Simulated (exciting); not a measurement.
# Electron–core-hole interaction in the Zn K spectrum of ZnGa2S4, part 2 of 2

How far do the exchange and direct terms reshape the Zn K edge of ZnGa2S4?

exciting sodium; X-ray absorption, core-level Bethe-Salpeter equation, exchange and statically screened direct term, Tamm-Dancoff, all-electron LAPW+lo LDA.

So far. Step 6 (Exchange alone): Maxima (height): 5.4 eV (0.85), 7.8 eV (0.60), 9.9 eV (0.59) and 13.9 eV (0.67). The spectrum is that of the independent-particle run within 1 %. Step 8 (Ground state with other settings): Against the second ground state the total energy moves by 1428 meV an atom and the gap by 0.03 eV.

### Step 9. A changed run

In this try the input is made faulty on purpose, to show what that does.

input.xml

```
<input>
  <title>ZnGa2S4</title>
  <structure speciespath="." autormt="false" epslat="1.0e-5">
    <crystal>
      <basevect>9.8162275548 0.0000000000 0.0000000000</basevect>
      <basevect>0.0000000000 9.8162275548 0.0000000000</basevect>
      <basevect>0.0000000000 0.0000000000 10.1453615696</basevect>
    </crystal>
    <species speciesfile="Ga.xml" rmt="2.240">
      <atom coord="0.5000000000 0.0000000000 0.5000000000"/>
      <atom coord="0.0000000000 0.5000000000 0.5000000000"/>
    </species>
    <species speciesfile="Zn.xml" rmt="2.300">
      <atom coord="0.0000000000 0.0000000000 0.0000000000"/>
    </species>
    <species speciesfile="S.xml" rmt="1.964">
      <atom coord="0.7376746200 0.2623253800 0.7552439300"/>
      <atom coord="0.2623253800 0.7376746200 0.7552439300"/>
      <atom coord="0.2623253800 0.2623253800 0.2447560700"/>
      <atom coord="0.7376746200 0.7376746200 0.2447560700"/>
    </species>
  </structure>
  <groundstate do="skip" xctype="LDA_PW" ngridk="3 3 3" rgkmax="4.5" gmaxvr="14" nempty="8" swidth="0.001" maxscl="100" epsengy="1e-5"/>
  <xs xstype="BSE" ngridk="3 3 2" ngridq="3 3 2" vkloff="0.097 0.273 0.493" rgkmax="4.5" nempty="52" gqmax="3" lmaxapwwf="5" lmaxemat="2" broad="0.03050" tevout="true">
    <energywindow intv="348.741 350.358" points="439"/>
    <screening screentype="full" nempty="85"/>
    <BSE xas="true" xasspecies="2" xasatom="1" xasedge="K" bsetype="singlet" nstlxas="1 48"/>
    <qpointset>
      <qpoint>0 0 0</qpoint>
    </qpointset>
    <plan>
      <doonly task="xsgeneigvec"/>
      <doonly task="writepmatxs"/>
      <doonly task="scrgeneigvec"/>
      <doonly task="scrwritepmat"/>
      <doonly task="screen"/>
      <doonly task="scrcoulint"/>
      <doonly task="exccoulint"/>
    </plan>
  </xs>
</input>
```

input.xml for the last start (plan only)

```
  <plan>
    <doonly task="bse"/>
  </plan>
```

Launch:

```console
> OMP_NUM_THREADS=1 mpirun -n 2 exciting
> OMP_NUM_THREADS=2 exciting
```

Numbers of over 12 decimals in the logs are rounded to 6 here.

The log of the run:

```text
| EXCITING SODIUM started for task xsgeneigvec ( 301)                          =
One-shot GS runs for BSE calculations
One-shot GS runs for k+qmt/2 grids
Info(xsgeneigvec): Generating eigenvectors for Q-point      1
Info(xsgeneigvec): Generation of eigenvectors finished
| EXCITING SODIUM started for task writepmatxs ( 320)                          =
Info(writepmatxs): Momentum matrix elements finished
| EXCITING SODIUM started for task scrgeneigvec ( 401)                         =
One-shot GS runs for BSE calculations
One-shot GS runs for k+qmt/2 grids
[...]
Info(setup_bse_block): Setting up RR part of hamiltonian
Info(setup_bse_block): Singlet spin state
Info(bse): Diagonalizing RR Hamiltonian (TDA)
Info(bse): Invoking Lapack routine ZHEEVR
      1728 eigen solutions found in the interval:
         i1=       1 i2=    1728
Info(bse): Writing excition energies and oscillator strengths to text file.
Info(makespectrum_dist): Making spectrum using formula for coupling with time reversed AR basis.
Info(makespectrum_dist): Using formalism for vanishing momentum transfer.
Info(writederived): Writing quantities derived from the macroscopic dielectric function.
Info(bselauncher): Spectrum finished for iqmt=  1
Info(bselauncher): All done for BSE type singlet
```

Elapsed: 23 min, on 2 MPI ranks of Arm Neoverse V1, shared host.

The input has a fault: the basis cutoff rgkmax is far too low. The spectrum differs from the singlet run by 7 % r.m.s. The highest maximum lies at 3.7 eV (1.00), against 3.9 eV (1.00). The first bright state moves from 0.48 to 0.09 eV. The lowest bare transition of this run lies at 0.55 eV, against 0.95. A small basis shifts bands and core levels against each other.

```csv
E (eV),first run,this run
-6.0,0.02,0.02
-5.0,0.03,0.03
-4.0,0.04,0.04
-3.0,0.05,0.06
-2.0,0.07,0.08
-1.0,0.12,0.16
0.0,0.26,0.36
1.0,0.49,0.54
2.0,0.61,0.64
3.0,0.82,0.91
4.0,1.00,0.97
5.0,0.74,0.68
6.0,0.57,0.55
7.0,0.56,0.56
8.0,0.51,0.51
9.0,0.55,0.57
10.0,0.54,0.54
11.0,0.54,0.57
12.0,0.56,0.61
13.0,0.57,0.58
14.0,0.51,0.51
15.0,0.45,0.44
16.0,0.44,0.43
17.0,0.46,0.44
```

### Step 10. The levels of theory side by side

```csv
level,curve passes 0.15 (eV),highest maximum (eV),its height
IP,1.2,5.4,0.85
RPA,1.2,5.4,0.85
singlet,-0.6,3.9,1.00
```

```csv
E (eV),IP,RPA,singlet
-5.0,0.02,0.02,0.03
-4.0,0.02,0.02,0.04
-3.0,0.03,0.03,0.05
-2.0,0.03,0.03,0.07
-1.0,0.05,0.05,0.12
0.0,0.07,0.07,0.26
1.0,0.14,0.14,0.49
2.0,0.24,0.24,0.61
3.0,0.32,0.32,0.82
4.0,0.47,0.47,1.00
5.0,0.79,0.79,0.74
6.0,0.77,0.77,0.57
7.0,0.59,0.59,0.56
8.0,0.60,0.60,0.51
9.0,0.55,0.55,0.55
10.0,0.59,0.59,0.54
11.0,0.55,0.55,0.54
12.0,0.59,0.59,0.56
13.0,0.63,0.63,0.57
14.0,0.67,0.67,0.51
15.0,0.60,0.60,0.45
16.0,0.56,0.56,0.44
17.0,0.57,0.57,0.46
```

### Step 11. Results

```json
{
  "absorber and edge": "Zn K, atom 3",
  "surroundings": "4 S at 2.33 Å (tetrahedral, site symmetry -42m)",
  "first bright state": "0.48 eV from the Kohn–Sham onset, on this mesh",
  "highest maximum": "3.9 eV",
  "cost of the BSE run": "26 min on 2 MPI ranks of Arm Neoverse V1, shared host; the last task ran on as many threads"
}
```

**Reading.** Is a core exciton bound? Undecided on this mesh: the first bright state (over 5 % of the brightest) lies at 0.48 eV from the Kohn–Sham onset and at -0.47 eV from the lowest bare transition of its own mesh; weaker or dark states reach down to 0.29 eV. Changing the half width (eV) from 0.83 to 2.49 alters the spectrum by 22 % r.m.s. Exchange alone changes the independent-particle spectrum by 0.0 % r.m.s. Binding energies aren't converged on 18 k points, and fine structure above the first lines is partly noise of the mesh. Exchange and the short-range direct term aren't converged in the kernel cutoff. The zero comes from the unshifted 3×3×3 ground-state mesh; it is exact only where the band minimum lies on that mesh. The Kohn–Sham onset, 9502 eV, is no photon energy (tabulated edge of the element: 9659 eV): the scale needs a rigid shift. Bands and screening come from semilocal DFT, whose small gap overscreens. Vibrations and energy-dependent lifetimes are left out. The structure is a Materials Project entry, computed there, and may be a hypothetical form.

[Banner, clock and machine lines of the logs are left out without a mark of their own.]

[Logs are printed without paths, hosts, clocks, repeated set-up lines and the standing remarks that a program may print on its own settings, such as how far it seeks lower states.]

[Hosts, paths, dates, database ids (printed as entryN), source tags and the programs' standing remarks are cut or masked in the printed files.]
